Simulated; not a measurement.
# Electron–phonon scattering in GePd (Pnma)

Question: is the lattice of GePd (Pnma) stable, and if so, what are its coupling constant and resistivity?

Main program and level: unnamed code; DFT LDA, scalar-relativistic, plane waves, PAW; PAW set soft_1.

**What experiment says.**

For PdGe (polycrystalline, solid-state reaction), “Strong Electron-Phonon Coupling Superconductivity Induced by a Low-lying Phonon in IrGe” (2018, arxiv:1803.07238) gives, by low-temperature specific heat fit below 6 K: Sommerfeld coefficient γ (normal-state electronic coefficient, per mol formula unit) 1.45 mJ/(mol K²).

## (1) The starting structure

The structure is orthorhombic, space group Pnma (No. 62). The conventional cell has a = 5.782 Å, b = 3.481 Å, c = 6.259 Å, α = 90.00°, β = 90.00°, γ = 90.00°. Nearest to Ge lie 5 Pd at 2.36 to 2.63 Å. Pd has 5 Ge at 2.36 to 2.63 Å nearest. Farther neighbours are not listed.

Structure file:

```cif
data_structure
_symmetry_space_group_name_H-M 'P 1'
_symmetry_Int_Tables_number 1
_cell_length_a 5.7820
_cell_length_b 3.4810
_cell_length_c 6.2590
_cell_angle_alpha 90.000
_cell_angle_beta 90.000
_cell_angle_gamma 90.000
_cell_volume 125.98
loop_
_atom_site_label
_atom_site_type_symbol
_atom_site_fract_x
_atom_site_fract_y
_atom_site_fract_z
_atom_site_occupancy
Ge1 Ge 0.81000 0.75000 0.57500 1
Ge2 Ge 0.19000 0.25000 0.42500 1
Ge3 Ge 0.69000 0.25000 0.07500 1
Ge4 Ge 0.31000 0.75000 0.92500 1
Pd5 Pd 0.99500 0.75000 0.16600 1
Pd6 Pd 0.00500 0.25000 0.83400 1
Pd7 Pd 0.50500 0.25000 0.66600 1
Pd8 Pd 0.49500 0.75000 0.33400 1
```

## (2) Rough relaxation

Large forces or a large pressure at the start call for a first relaxation with loose thresholds.

input.yaml

```yaml
crystal:
  lattice:
    - [5.782, 0.0, 0.0]
    - [0.0, 3.481, 0.0]
    - [0.0, 0.0, 6.259]
  atoms:
    - { symbol: Ge, position: [0.81, 0.75, 0.575] }
    - { symbol: Ge, position: [0.19, 0.25, 0.425] }
    - { symbol: Ge, position: [0.69, 0.25, 0.075] }
    - { symbol: Ge, position: [0.31, 0.75, 0.925] }
    - { symbol: Pd, position: [0.995, 0.75, 0.166] }
    - { symbol: Pd, position: [0.005, 0.25, 0.834] }
    - { symbol: Pd, position: [0.505, 0.25, 0.666] }
    - { symbol: Pd, position: [0.495, 0.75, 0.334] }
kpoints:
  mp_grid: { grid: [4, 6, 4] }
hamiltonian:
  xc: lda
  pseudopotentials: { kind: paw, paw: { folder: soft_1 }, xc_functional: pbe }
scf:
  occupations: { method: gaussian, width: 0.1 }
output:
  forces: true
  stress: true
  eigenvalues: true
relax:
  adjacent_minimum: "off"
  f_tol: 0.05
  max_steps: 80
  cell: { stress_tol: 0.5 }
```

The run is started by

```sh
dft run input.yaml --threads 4 --pin off --max-ram 20480MiB --backend cpu --events-out ev --progress --plain --runs-dir out
```

Numbers of over 12 decimals in the logs are rounded to 6 here.

Output:

```text
The last accepted step is kept in <dir> (removed where the run ends without a failure and the disk answers)
Engine: dft, aarch64-unknown-linux-gnu
Pseudopotentials: kind: paw
Pseudopotential: Ge, paw, valence charge 14, recommended cutoff 420 eV (normal), soft_1/Ge.paw
Pseudopotential: Pd, paw, valence charge 18, recommended cutoff 420 eV (normal), soft_1/Pd.paw
Functional definition: SPW92
  exchange = slater_x
  correlation = pw_c
Crystal: 8 atoms, lattice volume = 125.976 Å³
Basis set: ecut = 420 eV, 2453 PW (Γ)
Bands: 77, of which v1, the nominal top of the filled ones, is band 64 counted from 1 (63 counted from 0)
Symmetry: 8 space group operations
Space group: Pnma (ITA 62), of the structure as read, at distance tolerance 5.0e-5 Å
k-points: 36 of 96
Non-local potential: Ge, projectors of the file, l = 0: 2, l = 1: 2, l = 2: 3, l = 3: 1
Non-local potential: Pd, projectors of the file, l = 0: 2, l = 1: 2, l = 2: 2, l = 3: 1
PAW form: soft (Blöchl's): semilocal exchange-correlation on the pseudo side does not see the compensation charge
PAW frozen core: Ge, regenerated for the run's functional, and the local potential with it (the file was generated under x = pbe(κ = 0.804, μ = 0.219515), c = pbe(β = 0.066725))
PAW frozen core: Pd, regenerated for the run's functional, and the local potential with it (the file was generated under x = pbe(κ = 0.804, μ = 0.219515), c = pbe(β = 0.066725))
PAW one-centre angular grid: Ge, 590 points (default); XC on 64 Gauss nodes
PAW one-centre angular grid: Pd, 590 points (default); XC on 64 Gauss nodes
Initial density: superposition of atomic densities (chi_scale 0.1, normalization cell, long waves kept (reshape's long-wave potential 0.00 eV rms))
Initial wavefunctions: pseudopotential atomic-orbital guess
Functional: x = slater, c = lda
SCF iter   1: F=—  HF=-44259.790669 eV  |F-HF|=—  |Δ(HF+E_count)|=         —  Δρ=2.13e-1  dr2=8.23e1  ethr=3.10e-3  ⟨swp⟩=5.2  Hψ=10045  notcnv=0  defer=3
preconditioner: auto → Kerker (q_TF=auto, 2.736 Å⁻¹)  [metal: Δε(μ)=0.013 eV  Ē_g=17.658 eV  σ=0.100 eV  W_gap=0.07  n_scr=42 (ndim 8)  ℏωp=32.4 eV  f_vac=0.000  D(μ)=3.12/eV (n_scr^D=20)]
SCF iter   2: F=—  HF=-44248.613189 eV  |F-HF|=—  |Δ(HF+E_count)|=    1.12e1  Δρ=9.56e-2  dr2=1.91e1  ethr=3.10e-3  ⟨swp⟩=2.9  Hψ=5913  notcnv=0  defer=194
SCF iter   3: F=—  HF=-44245.168625 eV  |F-HF|=—  |Δ(HF+E_count)|=    3.44e0  Δρ=1.98e-2  dr2=9.77e-1  ethr=3.10e-3  ⟨swp⟩=2.2  Hψ=4305  notcnv=0  defer=201
SCF iter   4: F=—  HF=-44244.965098 eV  |F-HF|=—  |Δ(HF+E_count)|=   2.04e-1  Δρ=5.30e-3  dr2=5.65e-2  ethr=7.63e-4  ⟨swp⟩=2.0  Hψ=4722  notcnv=0  defer=201
SCF iter   5: F=—  HF=-44244.926899 eV  |F-HF|=—  |Δ(HF+E_count)|=   3.82e-2  Δρ=2.58e-3  dr2=1.45e-2  ethr=4.41e-5  ⟨swp⟩=2.0  Hψ=3961  notcnv=0  defer=201
SCF iter   6: F=—  HF=-44244.921686 eV  |F-HF|=—  |Δ(HF+E_count)|=   5.21e-3  Δρ=7.91e-4  dr2=1.48e-3  ethr=1.13e-5  ⟨swp⟩=2.0  Hψ=4277  notcnv=0  defer=201
SCF iter   7: F=—  HF=-44244.921310 eV  |F-HF|=—  |Δ(HF+E_count)|=   3.75e-4  Δρ=1.77e-4  dr2=4.51e-5  ethr=1.16e-6  ⟨swp⟩=2.0  Hψ=3568  notcnv=0  defer=201
SCF iter   8: F=—  HF=-44244.921310 eV  |F-HF|=—  |Δ(HF+E_count)|=   2.29e-7  Δρ=5.04e-5  dr2=3.58e-6  ethr=3.52e-8  ⟨swp⟩=2.2  Hψ=3899  notcnv=0  defer=201
SCF iter   9: F=—  HF=-44244.921310 eV  |F-HF|=—  |Δ(HF+E_count)|=   6.13e-7  Δρ=8.91e-6  dr2=1.05e-7  ethr=2.79e-9  ⟨swp⟩=2.0  Hψ=3569  notcnv=0  defer=201
SCF iter  10: F=-44244.921310 eV  HF=-44244.921310 eV  |F-HF|=2.87e-9  |Δ(HF+E_count)|=   1.69e-8  Δρ=1.84e-6  dr2=4.31e-9  ethr=7.81e-11  ⟨swp⟩=10.6  Hψ=11028  notcnv=0
SCF 1 converged in 10 iterations: F = -44244.921310 eV  dr2 = 4.31e-9
  greatest PAW one-centre occupation: 0.999 electrons in one spin orbital (limit 2), on the Pd atom at site 5 (counted from 0), in its partial waves of l = 0
relax step   1: F+E_penalty+E_count = -44244.92130952 eV  Δ(F+E_penalty+E_count) = +0.000e0 eV  max|allowed force component| = 2.192e0 eV/Å  Δτ_max = 0.0000 Å  P = -0.422 GPa  Ω = 125.976 Å³  (10 SCF iters, dr2 threshold 1.00e-7 eV, accepted)
Crystal: 8 atoms, lattice volume = 121.020 Å³
Basis set: ecut = 420 eV, 2349 PW (Γ)
Initial density: handed on by an earlier stage of this run
Initial wavefunctions: those handed on with the density
iter 1 solved again at ethr=4.63e-4 eV; its pass at ethr=3.10e-3 eV (dr2=5.93e-1 eV) is discarded
SCF iter   1: F=—  HF=-44245.721226 eV  |F-HF|=—  |Δ(HF+E_count)|=         —  Δρ=2.54e-2  dr2=5.93e-1  ethr=4.63e-4  ⟨swp⟩=1.8  Hψ=13538  notcnv=0
preconditioner: auto → Kerker (q_TF=auto, 2.754 Å⁻¹)  [metal: Δε(μ)=0.070 eV  Ē_g=17.706 eV  σ=0.100 eV  W_gap=0.38  n_scr=42 (ndim 8)  ℏωp=33.1 eV  f_vac=0.000  D(μ)=1.04/eV (n_scr^D=4)]
SCF iter   2: F=—  HF=-44245.604268 eV  |F-HF|=—  |Δ(HF+E_count)|=   1.17e-1  Δρ=1.39e-2  dr2=1.72e-1  ethr=4.63e-4  ⟨swp⟩=2.0  Hψ=3116  notcnv=0
preconditioner: auto → Resta (q_TF=auto, 2.754 Å⁻¹)  ε∞=4.5  [insulator: Δε(μ)=0.116 eV  Ē_g=17.706 eV  σ=0.100 eV  W_gap=0.59  n_scr=42 (ndim 8)  ℏωp=33.1 eV  f_vac=0.000  D(μ)=0.84/eV (n_scr^D=2)  ε∞_Penn≈4.5]
SCF iter   3: F=—  HF=-44245.555820 eV  |F-HF|=—  |Δ(HF+E_count)|=   4.84e-2  Δρ=1.75e-3  dr2=4.19e-3  ethr=1.34e-4  ⟨swp⟩=2.0  Hψ=4079  notcnv=0
SCF iter   4: F=—  HF=-44245.555186 eV  |F-HF|=—  |Δ(HF+E_count)|=   6.34e-4  Δρ=4.68e-4  dr2=1.87e-4  ethr=3.27e-6  ⟨swp⟩=2.0  Hψ=4450  notcnv=0
SCF iter   5: F=—  HF=-44245.555087 eV  |F-HF|=—  |Δ(HF+E_count)|=   9.94e-5  Δρ=1.74e-4  dr2=3.16e-5  ethr=1.46e-7  ⟨swp⟩=2.0  Hψ=4396  notcnv=0
SCF iter   6: F=—  HF=-44245.555049 eV  |F-HF|=—  |Δ(HF+E_count)|=   3.84e-5  Δρ=7.00e-5  dr2=4.22e-6  ethr=2.47e-8  ⟨swp⟩=2.0  Hψ=4455  notcnv=0
SCF iter   7: F=-44245.555048 eV  HF=-44245.555048 eV  |F-HF|=8.85e-8  |Δ(HF+E_count)|=   2.05e-7  Δρ=1.28e-5  dr2=1.63e-7  ethr=6.25e-10  ⟨swp⟩=6.8  Hψ=11099  notcnv=0
SCF 2 converged in 7 iterations: F = -44245.555048 eV  dr2 = 1.63e-7
  greatest PAW one-centre occupation: 0.999 electrons in one spin orbital (limit 2), on the Pd atom at site 7 (counted from 0), in its partial waves of l = 0
relax step   2: F+E_penalty+E_count = -44245.55504821 eV  Δ(F+E_penalty+E_count) = -6.337e-1 eV  max|allowed force component| = 3.012e-1 eV/Å  Δτ_max = 0.1487 Å  P = +3.481 GPa  Ω = 121.020 Å³  energy of the carried Pulay correction = +1.518e-3 eV  (7 SCF iters, dr2 threshold 8.00e-7 eV, accepted)
Crystal: 8 atoms, lattice volume = 124.650 Å³
Basis set: ecut = 420 eV, 2437 PW (Γ)
iter 1 solved again at ethr=5.26e-5 eV; its pass at ethr=3.10e-3 eV (dr2=6.73e-2 eV) is discarded
SCF iter   1: F=—  HF=-44245.629282 eV  |F-HF|=—  |Δ(HF+E_count)|=         —  Δρ=6.12e-3  dr2=6.78e-2  ethr=5.26e-5  ⟨swp⟩=1.1  Hψ=12832  notcnv=0
preconditioner: auto → Resta (q_TF=auto, 2.740 Å⁻¹)  ε∞=4.5  [insulator: Δε(μ)=0.268 eV  Ē_g=17.486 eV  σ=0.100 eV  W_gap=0.94  n_scr=42 (ndim 8)  ℏωp=32.6 eV  f_vac=0.000  D(μ)=0.37/eV (n_scr^D=0)  ε∞_Penn≈4.5]
SCF iter   2: F=—  HF=-44245.617693 eV  |F-HF|=—  |Δ(HF+E_count)|=   1.16e-2  Δρ=2.80e-3  dr2=1.44e-2  ethr=5.26e-5  ⟨swp⟩=1.0  Hψ=2772  notcnv=0
SCF iter   3: F=—  HF=-44245.614310 eV  |F-HF|=—  |Δ(HF+E_count)|=   3.38e-3  Δρ=6.15e-4  dr2=7.23e-4  ethr=1.13e-5  ⟨swp⟩=2.4  Hψ=3897  notcnv=0
SCF iter   4: F=—  HF=-44245.614112 eV  |F-HF|=—  |Δ(HF+E_count)|=   1.98e-4  Δρ=1.53e-4  dr2=2.05e-5  ethr=5.65e-7  ⟨swp⟩=2.0  Hψ=4473  notcnv=0
SCF iter   5: F=—  HF=-44245.614090 eV  |F-HF|=—  |Δ(HF+E_count)|=   2.21e-5  Δρ=6.09e-5  dr2=2.58e-6  ethr=1.60e-8  ⟨swp⟩=2.0  Hψ=4264  notcnv=0
SCF iter   6: F=-44245.614090 eV  HF=-44245.614090 eV  |F-HF|=4.52e-8  |Δ(HF+E_count)|=   6.47e-7  Δρ=1.26e-5  dr2=1.59e-7  ethr=6.25e-10  ⟨swp⟩=6.6  Hψ=11128  notcnv=0
SCF 3 converged in 6 iterations: F = -44245.614090 eV  dr2 = 1.59e-7
relax step   3: F+E_penalty+E_count = -44245.61408970 eV  Δ(F+E_penalty+E_count) = -5.904e-2 eV  max|allowed force component| = 8.539e-2 eV/Å  Δτ_max = 0.0230 Å  P = -1.783 GPa  Ω = 124.650 Å³  energy of the carried Pulay correction = +4.003e-4 eV  (6 SCF iters, dr2 threshold 8.00e-7 eV, accepted)
[...]
relax step   4: F+E_penalty+E_count = -44245.62361508 eV  Δ(F+E_penalty+E_count) = -9.525e-3 eV  max|allowed force component| = 2.285e-2 eV/Å  Δτ_max = 0.0278 Å  P = -0.598 GPa  Ω = 123.795 Å³  energy of the carried Pulay correction = +6.605e-4 eV  (6 SCF iters, dr2 threshold 8.00e-7 eV, accepted)
[...]
relax step   5: F+E_penalty+E_count = -44245.62610252 eV  Δ(F+E_penalty+E_count) = -2.487e-3 eV  max|allowed force component| = 1.193e-2 eV/Å  Δτ_max = 0.0098 Å  P = +0.006 GPa  Ω = 123.334 Å³  energy of the carried Pulay correction = +8.017e-4 eV  (6 SCF iters, dr2 threshold 8.00e-7 eV, accepted)
Initial wavefunctions: pseudopotential atomic-orbital guess (no wavefunctions were taken with the density)
iter 1 solved again at ethr=2.35e-8 eV; its pass at ethr=3.10e-3 eV (dr2=3.00e-5 eV) is discarded
SCF iter   1: F=—  HF=-44245.625303 eV  |F-HF|=—  |Δ(HF+E_count)|=         —  Δρ=4.19e-5  dr2=2.01e-7  ethr=2.35e-8  ⟨swp⟩=3.5  Hψ=15870  notcnv=0
preconditioner: auto → Resta (q_TF=auto, 2.745 Å⁻¹)  ε∞=4.5  [insulator: Δε(μ)=0.246 eV  Ē_g=17.562 eV  σ=0.100 eV  W_gap=0.92  n_scr=42 (ndim 8)  ℏωp=32.8 eV  f_vac=0.000  D(μ)=0.41/eV (n_scr^D=0)  ε∞_Penn≈4.5]
SCF iter   2: F=—  HF=-44245.625300 eV  |F-HF|=—  |Δ(HF+E_count)|=   3.02e-6  Δρ=2.25e-5  dr2=8.27e-8  ethr=1.57e-10  ⟨swp⟩=2.0  Hψ=4539  notcnv=0
SCF iter   3: F=—  HF=-44245.625300 eV  |F-HF|=—  |Δ(HF+E_count)|=   1.90e-7  Δρ=6.92e-6  dr2=9.74e-9  ethr=6.46e-11  ⟨swp⟩=2.3  Hψ=4410  notcnv=0
iter 4 did not close the SCF: its close was put off for the readings that it lacked (scf_convergence_deferred on its scf_iter line)
SCF iter   4: F=-44245.625300 eV  HF=-44245.625300 eV  |F-HF|=2.91e-11  |Δ(HF+E_count)|=   1.36e-8  Δρ=7.01e-7  dr2=2.97e-10  ethr=7.61e-12  ⟨swp⟩=2.0  Hψ=3492  notcnv=0
iter 5 did not close the SCF: its close was put off for the readings that it lacked (scf_convergence_deferred on its scf_iter line)
SCF iter   5: F=-44245.625300 eV  HF=-44245.625300 eV  |F-HF|=2.18e-11  |Δ(HF+E_count)|=  1.38e-10  Δρ=2.26e-7  dr2=3.79e-11  ethr=1.00e-12  ⟨swp⟩=2.0  Hψ=2914  notcnv=0
SCF iter   6: F=-44245.625300 eV  HF=-44245.625300 eV  |F-HF|=0.00e0  |Δ(HF+E_count)|=  3.64e-11  Δρ=4.87e-8  dr2=1.84e-12  ethr=1.00e-12  ⟨swp⟩=1.1  Hψ=5691  notcnv=0
SCF 6 converged in 6 iterations: F = -44245.625300 eV  dr2 = 1.84e-12
relax step   6: F+E_penalty+E_count = -44245.62530002 eV  Δ(F+E_penalty+E_count) = +8.025e-4 eV  max|allowed force component| = 1.201e-2 eV/Å  Δτ_max = 0.0000 Å  P = +0.009 GPa  Ω = 123.334 Å³  stress off target by 5.00e-2 GPa  SCF on the basis re-selected at this cell (its energy is not comparable with the rows above)  (6 SCF iters)
basis re-selected at this cell: Δ(F+E_penalty+E_count) = +8.025e-4 eV, ΔP = +0.003 GPa vs the last step (what re-selecting the basis moved, of the pressure what is left beyond the Pulay correction that the steps carried, after the strain that the cell walked since its last selection, with what the two solves' SCF thresholds leave and, on support functions, any second-order correction that the steps lacked; it is no m [...]
SCF converged after 6 iterations
Free energy (F): -44245.625300 eV
Harris-Foulkes:  -44245.625300 eV  (|F-HF|=0.00e0)
Internal energy: -44245.623232 eV  (E = F + TS)
E sigma→0 (E₀):  -44245.624266 eV
Entropy (-TS):   -0.002068 eV (-0.259 meV/atom)
Fermi energy:    16.704219 eV
--- Per-component energies (eV) ---
  E_band       = -1041.105418
  E_kinetic    = 2176.272497
  E_local      = -15381.021153  (includes V_loc(G=0)·N_el)
  E_nonlocal   = 2386.196854
  E_hartree    = 6821.542941
  E_xc         = -844.492314
  E_vxc        = -972.569376  (∫ρ·V_xc dr)
  E_paw        = -22468.813942  (= ΣΔE_a)
  E_vpaw       = -2893.071021  (= ΣTr[D̂ρ^β])
  E_aug_tail   = 0.000824  (compensation charges beyond the density's cutoff)
  E_ewald      = -16945.665181
  E_core_change = 10.356243  (= ΣΔE_core)
  E_smearing   = -0.002068  (= −TS)
  E_closure    = -0.000000  (closes the sum)
  Σ components = -44245.625300   (vs F -44245.625300, Δ=0.00e0)
--- Forces (eV/Å), atoms counted from 1 ---
  atom   1  Ge     0.01029571    -0.00000000    -0.00461813
  atom   2  Ge    -0.01029571     0.00000000     0.00461813
  atom   3  Ge    -0.01029571    -0.00000000    -0.00461813
  atom   4  Ge     0.01029571     0.00000000     0.00461813
  atom   5  Pd     0.00196650     0.00000000    -0.01201252
  atom   6  Pd    -0.00196650    -0.00000000     0.01201252
  atom   7  Pd    -0.00196650     0.00000000    -0.01201252
  atom   8  Pd     0.00196650    -0.00000000     0.01201252
  max |Σ_I F_I| component: 1.73e-18 eV/Å
--- Stress (GPa, compression-positive) ---
       -0.046200       0.000000      -0.000000
        0.000000       0.024174      -0.000000
       -0.000000      -0.000000       0.050009
  P = ⅓ Tr σ = 0.0093 GPa (0.093 kbar)
--- Band table (eV; the first three rows and the last of 36) ---
  k-point 0: bands = [... 60 lower, 14.3398, 15.0689, 15.3172, 16.1868, 17.1159, 17.5418, 20.4591, 20.4816, ... 9 higher]
  k-point 1: bands = [... 60 lower, 14.6360, 14.7552, 15.3870, 16.8673, 17.5814, 17.7033, 19.5234, 20.0207, ... 9 higher]
  k-point 2: bands = [... 60 lower, 14.7395, 14.7395, 16.2750, 16.2750, 18.1938, 18.1938, 18.8928, 18.8928, ... 9 higher]
  k-point 35: bands = [... 60 lower, 14.2906, 14.2906, 14.2906, 14.2906, 19.1112, 19.1112, 19.1112, 19.1112, ... 9 higher]
--- Relaxed structure (5 steps of the walk, 5 accepted, 1 SCFs on fresh bases) ---
  F+E_penalty+E_count = -44245.62530002 eV   max|allowed force component| = 1.201e-2 eV/Å   (the final SCF, on the basis selected at the relaxed cell)
  cell:  # Å, volume = 123.3338 Å³
    - [5.708518, 0, 0]
    - [0, 3.507730, 0]
    - [0, 0, 6.159315]
  atoms:
    - { symbol: Ge, position: [0.814995, 0.750000, 0.579403] }
    - { symbol: Ge, position: [0.185005, 0.250000, 0.420597] }
    - { symbol: Ge, position: [0.685005, 0.250000, 0.079403] }
    - { symbol: Ge, position: [0.314995, 0.750000, 0.920597] }
    - { symbol: Pd, position: [0.995004, 0.750000, 0.189465] }
    - { symbol: Pd, position: [0.00499594, 0.250000, 0.810535] }
    - { symbol: Pd, position: [0.504996, 0.250000, 0.689465] }
    - { symbol: Pd, position: [0.495004, 0.750000, 0.310535] }
```

It took 35 s on 4 threads of Arm Neoverse V2, shared host; peak memory 0.66 GiB; 2.3 min of CPU time.

Relaxation path:

```
step  energy less that of the first step (eV)  largest force component (eV/Å)  pressure (GPa)  volume (Å³)
   1                                   0.0000                          2.1920           -0.42       125.98
   2                                  -0.6337                          0.3012            3.48       121.02
   3                                  -0.6928                          0.0854           -1.78       124.65
   4                                  -0.7023                          0.0228           -0.60       123.79
   5                                  -0.7048                          0.0119            0.01       123.33
  6*                                  -0.7040                          0.0120            0.01       123.33
```

Relaxation steps marked * repeat the geometry before them on a plane-wave basis chosen anew for their cell, so energy and pressure can jump there.

Forces are held to the 8 operations that the run works with; a distortion that breaks them can't arise in this run.

```
conventional cell, symmetrised  before  after  change
                         a (Å)   5.782  5.709  -1.3 %
                         b (Å)   3.481  3.508  +0.8 %
                         c (Å)   6.259  6.159  -1.6 %
              volume (Å³/atom)   15.75  15.42  -2.1 %
```

The atoms that moved most (Å, as changes of fractional coordinates times the final cell):

```
atom      dx     dy      dz  length
 Pd5   0.000  0.000   0.145   0.145
 Pd8   0.000  0.000  -0.145   0.145
 Pd7   0.000  0.000   0.145   0.145
 Pd6   0.000  0.000  -0.145   0.145
 Ge2  -0.029  0.000  -0.027   0.039
 Ge4   0.029  0.000  -0.027   0.039
 Ge3  -0.029  0.000   0.027   0.039
 Ge1   0.029  0.000   0.027   0.039
```

This step gave:

* pressure: 0.009328 GPa
* volume per atom: 15.42 Å³/atom
* metallic on mesh: yes
* gap on the k-mesh: 0 eV

The largest force is now 0.012 eV/Å and the largest stress component 0.050 GPa.

(Part 1 of 4 ends here.)

[Logs are printed without paths, hosts, clocks, repeated set-up lines and the standing remarks that a program may print on its own settings, such as how far it seeks lower states.]

[Hosts, paths, dates, database ids (printed as entryN), source tags and the programs' standing remarks are cut or masked in the printed files.]
